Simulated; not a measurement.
**TlC6OF5: valence-band photoemission**

What would valence photoemission of TlC6OF5 look like, and what sets its shape? Spin–orbit coupling is left out of the bands throughout.

Main program and level: unnamed code; DFT, PBE, plane-wave PAW, default files, scalar-relativistic, in the first sound run; inputs show where later runs differ.

This is a report of a sequence of runs, with most program output left out.

### Step 1. Set-up

The cell holds 26 atoms: 2 Tl, 10 F, 2 O and 12 C. Its edges and angles: a = 4.182 Å, b = 9.209 Å, c = 9.710 Å, α = 107.1°, β = 101.9°, γ = 90.8°.

### Step 2. The base run

First the ground state, then the DOS by atom and shell, which the cross sections turn into spectra. The DOS is taken on a denser mesh than the density.

File input.yaml:

```yaml
crystal:
  lattice:
    - [4.1823, 0.0, 0.0]
    - [-0.1356460491, 9.2078009095, 0.0]
    - [-1.9996716648, -2.8772402461, 9.0561951149]
  atoms:
    - { symbol: Tl, position: [0.81076, 0.64578, 0.67223] }
    - { symbol: Tl, position: [0.18924, 0.35422, 0.32777] }
    - { symbol: F, position: [0.8204, 0.9785, 0.1061] }
    - { symbol: F, position: [0.1796, 0.0215, 0.8939] }
    - { symbol: F, position: [0.351, 0.7422, 0.9856] }
    - { symbol: F, position: [0.649, 0.2578, 0.0144] }
    - { symbol: F, position: [0.1928, 0.787, 0.5008] }
    - { symbol: F, position: [0.8072, 0.213, 0.4992] }
[... 14 atom lines left out ...]
    - { symbol: C, position: [0.004, 0.8812, 0.3047] }
    - { symbol: C, position: [0.996, 0.1188, 0.6953] }
    - { symbol: C, position: [0.7395, 0.6507, 0.3177] }
    - { symbol: C, position: [0.2605, 0.3493, 0.6823] }
kpoints:
  mp_grid: { grid: [6, 4, 4] }
  band_path:
    path:
      - [[0.0, 0.0, 0.0], [0.0, -0.5, 0.0]]
      - [[-0.5, 0.0, 0.0], [0.0, 0.0, 0.0], [0.0, 0.0, -0.5]]
      - [[0.5, 0.5, -0.5], [0.0, 0.0, 0.0], [0.5, 0.0, -0.5]]
      - [[0.0, 0.5, -0.5], [0.0, 0.0, 0.0], [0.5, -0.5, 0.0]]
    npoints: 8
scf:
  occupations: { method: fermi_dirac, width: 0.02 }
  n_extra_bands: 40
hamiltonian:
  xc: pbe
  pseudopotentials: { kind: paw }
output:
  forces: true
  stress: true
  dos:
    projected:
      site_lists:
        Tl: [0, 1]
        F: [2, 3, 4, 5, 6, 7, 8, 9, 10, 11]
        O: [12, 13]
        C: [14, 15, 16, 17, 18, 19, 20, 21, 22, 23, 24, 25]
    de: 0.05
    e_range: [-30, 12]
    nscf_kmesh: { grid: [10, 4, 4] }
  fatbands: true
```

On the command line:

```
dft run input.yaml --threads 4 --pin off --max-ram 8192MiB --backend cpu --events-out ev --progress --plain --runs-dir out
```

The job ended after 1.8 min (4 threads of AMD EPYC 7B13 (Zen 3), shared host; peak memory 2.2 GiB; 7.2 min of CPU time).

Numbers from this step:

- free energy: -35106.2937 eV
- Fermi energy: 4.866 eV
- symmetry operations: 2
- pressure: 5.588 GPa
- gap on the k-mesh: 2.469 eV
- zero of energy: valence-band maximum
- share of occupied states in no projected shell: 0.0059 of the occupied states in the window
- gap on the path: 2.469 eV
- least direct gap on the path: 2.554 eV
- valence top on path: 0 eV

Electronic bands along the path, in eV, zero at the valence-band maximum; v1 is the highest filled band, c1 the lowest empty one:

```
     point     v4     v3     v2     v1    c1    c2    c3    c4
         Γ  -1.15  -1.02  -0.26  -0.06  3.07  3.49  3.70  3.85
   halfway  -1.19  -1.00  -0.24  -0.08  2.84  3.50  3.71  3.77
         X  -1.25  -0.98  -0.20  -0.12  2.69  3.34  3.71  3.85
 jump to Y  -0.73  -0.67  -0.25   0.00  3.33  3.42  4.11  4.20
   halfway  -1.01  -0.91  -0.28  -0.06  3.43  3.78  4.02  4.03
         Γ  -1.15  -1.02  -0.26  -0.06  3.07  3.49  3.70  3.85
   halfway  -1.18  -1.01  -0.25  -0.06  2.97  3.45  3.64  3.73
         Z  -1.25  -1.00  -0.24  -0.07  2.88  3.29  3.71  3.74
jump to R2  -0.70  -0.69  -0.19  -0.10  3.17  3.46  4.08  4.27
   halfway  -1.00  -0.90  -0.22  -0.11  3.32  3.75  4.00  4.07
         Γ  -1.15  -1.02  -0.26  -0.06  3.07  3.49  3.70  3.85
   halfway  -1.02  -0.87  -0.26  -0.08  3.35  3.96  4.00  4.10
        T2  -0.76  -0.66  -0.17  -0.06  3.11  3.54  4.06  4.18
jump to U2  -1.15  -0.94  -0.22  -0.09  2.47  2.96  3.70  3.88
   halfway  -1.15  -0.98  -0.22  -0.09  2.65  3.27  3.71  3.86
         Γ  -1.15  -1.02  -0.26  -0.06  3.07  3.49  3.70  3.85
   halfway  -1.03  -0.88  -0.28  -0.08  3.27  3.80  3.98  4.05
        V2  -0.78  -0.61  -0.23  -0.07  3.35  3.46  4.13  4.22
```

Of the projections kept (Tl s, Tl p, Tl d, F p, O p, C s, C p, not projected), the largest for each band there; the rest of the weight can lie on other orbitals:

```
point        v4        v3        v2        v1         c1         c2        c3         c4
    Γ  C p 0.68  O p 0.63  C p 0.58  C p 0.51   C p 0.29  Tl p 0.70  C p 0.77  Tl p 0.57
    X  C p 0.69  O p 0.62  C p 0.58  C p 0.51  Tl p 0.44  Tl p 0.35  C p 0.75   C p 0.84
    Y  C p 0.70  C p 0.72  C p 0.59  C p 0.48  Tl p 0.63  Tl p 0.71  C p 0.59   C p 0.77
    Γ  C p 0.68  O p 0.63  C p 0.58  C p 0.51   C p 0.29  Tl p 0.70  C p 0.77  Tl p 0.57
    Z  C p 0.68  O p 0.64  C p 0.58  C p 0.51  Tl p 0.41   C p 0.25  C p 0.62  Tl p 0.53
   R2  C p 0.71  C p 0.72  C p 0.59  C p 0.49  Tl p 0.59  Tl p 0.75  C p 0.77   C p 0.79
```

The DOS has structure finer than the step of the table below, so its rows give means over 2 eV, whole bins alone (the curve runs from -28.1 to 12.0 eV). Peaks (eV: height): total -26.5: 41.5, -20.2: 40, -13.7: 40, -9.9: 103; F 2p -5.7: 18.0, -5.3: 18.4, -5.1: 23.2, -4.7: 16.9; C 2p -17.1: 12.8, -13.7: 13.3, -9.4: 21.2, 8.6: 16.8; Tl 5d -9.9: 99.5; O 2p -5.9: 4.59, -1.8: 8.06, -1.0: 7.67, -0.2: 4.85.

Table of DOS by E, zero at the valence-band maximum; means over each step; 7 of 10 lines; values in states/eV/cell:

```
E (eV)   total     F 2p    C 2p    Tl 5d     O 2p    Tl 6s    C 2s
   -26   10.00    0.246    1.09   2.1e-4  0.00182  0.00110   0.802
   -24       0        0       0        0        0        0       0
   -22       0        0       0        0        0        0       0
   -20    2.00  0.00346   0.282  0.00342   0.0978  0.00527   0.403
   -18    1.91   0.0600   0.688   4.3e-4   4.3e-5   3.1e-4   0.962
   -16  0.0870  0.00268  0.0312        0        0   6.7e-6  0.0442
   -14    4.00    0.493    1.20  0.00383   0.0157  0.00220    1.79
   -12    3.56     1.16    1.35   0.0511   0.0422  0.00186   0.543
   -10    15.1     2.49    2.13     9.78    0.138   0.0127   0.162
    -8    9.89     5.73    3.29   0.0693    0.155   0.0580   0.160
    -6    13.2     9.93    1.60   0.0431    0.966    0.230   0.112
    -4    10.1     5.42    2.09   0.0233     1.11     1.04   0.204
    -2    4.50    0.840    1.55   0.0129     1.42    0.407  0.0467
     0    3.60    0.528    1.89  0.00347    0.871    0.146  0.0141
     2   0.279   0.0287  0.0572        0  0.00380  0.00182  0.0285
     4    8.53    0.686    3.98  0.00231    0.241   0.0440   0.370
     6    5.10    0.414    1.30  0.00173    0.171   0.0403   0.173
     8    6.90    0.594    3.18   4.0e-4    0.132  0.00298   0.401
    10    8.90    0.467   0.935   2.0e-4   0.0896  0.00199    1.12
```

Sums over each group's atoms; a table of it gives point samples, which can step over narrow peaks. The DOS of the group by E, zero at the valence-band maximum; 7 of 9 lines; values in states/eV:

```
E (eV)  F: F 2p  C: C 2p  Tl: Tl 5d  O: O 2p  Tl: Tl 6s  C: C 2s  F: F 2s
   -28        0        0          0        0          0        0        0
   -26    0.413     2.48     3.7e-4  0.00133    0.00140    0.931     16.1
   -24        0        0          0        0          0        0        0
   -22        0        0          0        0          0        0        0
   -20        0        0          0        0          0        0        0
   -18        0        0          0        0          0        0        0
   -16        0        0          0        0          0        0        0
   -14     1.80     3.43    0.00263  0.00921    0.00179     6.04     1.29
   -12        0        0          0        0          0        0        0
   -10     1.08    0.905       46.7    0.442     0.0145   0.0718    0.119
    -8     8.24     5.24     0.0373    0.147     0.0446    0.119    0.329
    -6     10.7     1.54     0.0973     2.10      0.100    0.157  0.00732
    -4     7.33     2.68    0.00717    0.342     0.0963    0.149  0.00358
    -2    0.225    0.497     0.0175     1.64      0.342   0.0626  0.00550
     0    0.726     3.14    0.00408     1.93      0.238  0.00493  0.00805
     2        0        0          0        0          0        0        0
     4     1.03     7.19    0.00229    0.165     0.0457    0.372    0.178
     6   0.0910    0.324    0.00130   0.0887     0.0259   0.0487   0.0393
     8    0.132    0.283          0   0.0218    0.00174   0.0426   0.0273
    10    0.590     1.16     2.4e-4    0.113    0.00271     1.38    0.179
```

This run's widths, added to any smearing of the DOS itself: Gaussian 0.45 eV, Lorentzian 0.05 eV plus 0.05 an eV of depth. Table of intensity by binding energy, zero at the valence-band maximum; values in % of the maximum within 13 eV:

```
binding energy (eV)  21.2 eV  60 eV  1486.7 eV  8047.8 eV
                  0     52.3   10.6      0.663      0.855
                  2     30.0   8.69       1.13       1.94
                  4     66.2   26.3       2.26       2.51
                  6     82.4   41.4       3.56       2.06
                  8     83.1   32.8       5.37       3.97
                 10        -   97.5       98.2       98.3
                 12        -   5.80       3.40       2.93
                 14        -   9.45       4.31       2.27
                 16        -   1.60      0.901      0.565
                 18        -   1.57      0.960      0.532
                 20        -   3.60       3.29       1.66
                 22        -  0.857       1.02      0.555
                 24        -   1.41       2.33       1.23
                 26        -   11.0       19.9       10.4
                 28        -   2.03       3.54       1.86
```

Maxima picked by a test of local sharpness, so broad peaks and shoulders can be missing; peaks within 0.45 eV of a curve's cut are left out. Valence peaks, by row:

```
photon energy (eV)  binding energy (eV)  height (% of the maximum within 13 eV)  main shell  its share (%)
              21.2                7.848                                   85.81        C 2p          56.31
              21.2                5.948                                   82.74        F 2p          62.54
              21.2                4.598                                     100        F 2p          49.61
              21.2                2.698                                    39.8        C 2p          54.26
              21.2                1.798                                   34.18        O 2p          65.04
              21.2               0.9477                                   72.41        C 2p          61.05
              21.2               0.1477                                   68.63        C 2p          65.29
                60                26.25                                   11.81        F 2s          76.16
                60                 17.1                                   4.235        C 2s          48.22
                60                 13.9                                   9.758        C 2s          37.67
                60                9.948                                     100       Tl 5d          87.36
                60                7.948                                   32.97        F 2p          73.42
                60                5.898                                   42.25        F 2p          83.52
                60                4.698                                   43.34        F 2p          79.29
                60                2.698                                   11.19        F 2p          52.08
                60                1.798                                   10.11        O 2p          71.76
                60               0.9977                                   16.06        O 2p          39.28
                60               0.1477                                   13.74        O 2p          42.53
              1487                26.25                                   21.23        F 2s          97.19
              1487                 13.9                                   4.449        C 2s          38.84
              1487                9.948                                     100       Tl 5d          98.25
              8048                26.25                                   11.06        F 2s          97.51
              8048                9.948                                     100       Tl 5d          99.23
```

The intensity has structure finer than the step of the table below, so its rows give means over 1 eV, whole bins alone (the curve runs from -28.1 to 1.38 eV). Peaks (eV: height): F K -5.2: 99.9; F K, E along x -5.9: 128; F K, E along y -7.9: 69.2, -5.2: 120; F K, E along z -8.0: 63.7, -5.1: 102; O K -4.5: 76.8, -1.8: 99.2, -1.0: 86.1, -0.1: 76.8.

Shapes are the site's partial DOS without matrix elements, which overweights lines from ligand s bands. The intensity by emission energy less the core level's binding energy, zero at the valence-band maximum; means over each step; 7 of 12 lines; values in % of the unpolarised maximum:

```
emission energy less the core level's binding energy (eV)    F K  F K, E along x  F K, E along y  F K, E along z    O K  O K, E along x  O K, E along y
                                                      -27   1.26            1.01            1.22            1.55  0.136          0.0605           0.239
                                                      -26   1.66            1.31            1.70            1.96  0.167          0.0690           0.298
                                                      -25  0.765           0.614           0.808           0.872  0.162          0.0659           0.294
                                                      -24  0.393           0.334           0.405           0.441  0.203          0.0719           0.387
                                                      -23  0.308           0.273           0.312           0.339  0.313          0.0864           0.634
                                                      -22  0.299           0.271           0.299           0.326  0.651           0.121            1.40
                                                      -21  0.332           0.306           0.324           0.366   2.28           0.266            5.14
                                                      -20  0.393           0.364           0.378           0.438   4.00           0.419            9.09
                                                      -19  0.471           0.422           0.473           0.517   1.31           0.208            2.86
                                                      -18  0.737           0.622           0.765           0.824  0.537           0.161            1.06
                                                      -17   1.21           0.977            1.28            1.38  0.387           0.171           0.684
                                                      -16   1.17           0.989            1.20            1.33  0.382           0.203           0.621
                                                      -15   2.32            1.89            2.32            2.74  0.524           0.276           0.840
                                                      -14   5.90            4.58            6.11            7.02   1.19           0.446            2.12
                                                      -13   4.15            3.35            4.31            4.80   1.07           0.507            1.76
                                                      -12   7.93            6.61            7.38            9.80   1.79            1.03            2.59
                                                      -11   18.3            13.9            19.3            21.5   4.72            2.50            7.20
                                                      -10   25.7            19.4            28.5            29.4   8.03            5.89            9.46
                                                       -9   43.9            36.9            42.2            52.6   6.90            4.58            9.09
                                                       -8   59.3            55.6            62.1            60.0   11.3            8.50            13.7
                                                       -7   60.3            83.6            46.8            50.5   31.9            12.9            57.8
                                                       -6   88.0             119            71.8            73.5   50.5            13.8             106
                                                       -5   95.0            74.1             116            95.1   53.0            61.1            52.0
                                                       -4   53.8            38.1            68.2            55.2   49.5            61.6            41.4
                                                       -3   17.4            21.3            15.6            15.4   36.1            47.5            27.8
                                                       -2   8.40            11.5            6.51            7.17   74.2            96.0            20.5
                                                       -1   10.8            16.6            6.94            8.75   69.9            89.7            18.4
                                                        0   6.04            9.53            3.76            4.85   49.7            79.0            24.9
```

Sums over each group's atoms; left-over states aren't shared out by site. Site centres, by row:

```
group  element  shell  occupied states  centre of occupied part (eV)  centre up to the window's top (eV)
   Tl       Tl     6s            3.805                        -3.718                              -3.315
   Tl       Tl     6p            1.224                        -6.866                               3.779
   Tl       Tl     5d            19.99                        -9.911                              -9.904
    F        F     2s            18.19                        -24.12                              -21.93
    F        F     2p            53.82                        -6.745                              -5.631
    O        O     2s            3.309                        -16.77                              -14.22
    O        O     2p            9.636                         -3.96                               -2.48
    C        C     2s            10.49                        -15.65                                -6.1
    C        C     2p            34.37                        -8.587                              -3.036
```

Window up to 12.0 eV. Shell moments, by row:

```
element  shell  occupied states an atom  centre of occupied part (eV)  rms width of occupied part (eV)  centre up to the window's top (eV)  rms width up to the window's top (eV)
      C     2s                   0.8738                        -15.65                            5.876                                -6.1                                  13.12
      C     2p                    2.864                        -8.587                            6.476                              -3.036                                  9.068
      F     2s                    1.819                        -24.12                            5.312                              -21.93                                  9.474
      F     2p                    5.382                        -6.745                            3.116                              -5.631                                  4.863
      O     2s                    1.655                        -16.77                            5.631                              -14.22                                  9.004
      O     2p                    4.818                         -3.96                            3.547                               -2.48                                  5.102
     Tl     6s                    1.902                        -3.718                             2.09                              -3.315                                  2.761
     Tl     6p                   0.6121                        -6.866                            7.402                               3.779                                  4.509
     Tl     5d                    9.994                        -9.911                           0.5755                              -9.904                                 0.6692
```

(Continued in part 2 of 3.)

[Logs are printed without paths, hosts, clocks, repeated set-up lines and the standing remarks that a program may print on its own settings, such as how far it seeks lower states.]

[Hosts, paths, dates, database ids (printed as entryN), source tags and the programs' standing remarks are cut or masked in the printed files.]

[Maps of the electrostatic potential energy from the program leave out the sawtooth potential of an applied field or a dipole correction, so their vacuum need not be flat; work functions include it.]

[Peak lists hold at most the 14 tallest peaks of each spectrum; further lines can be left out.]
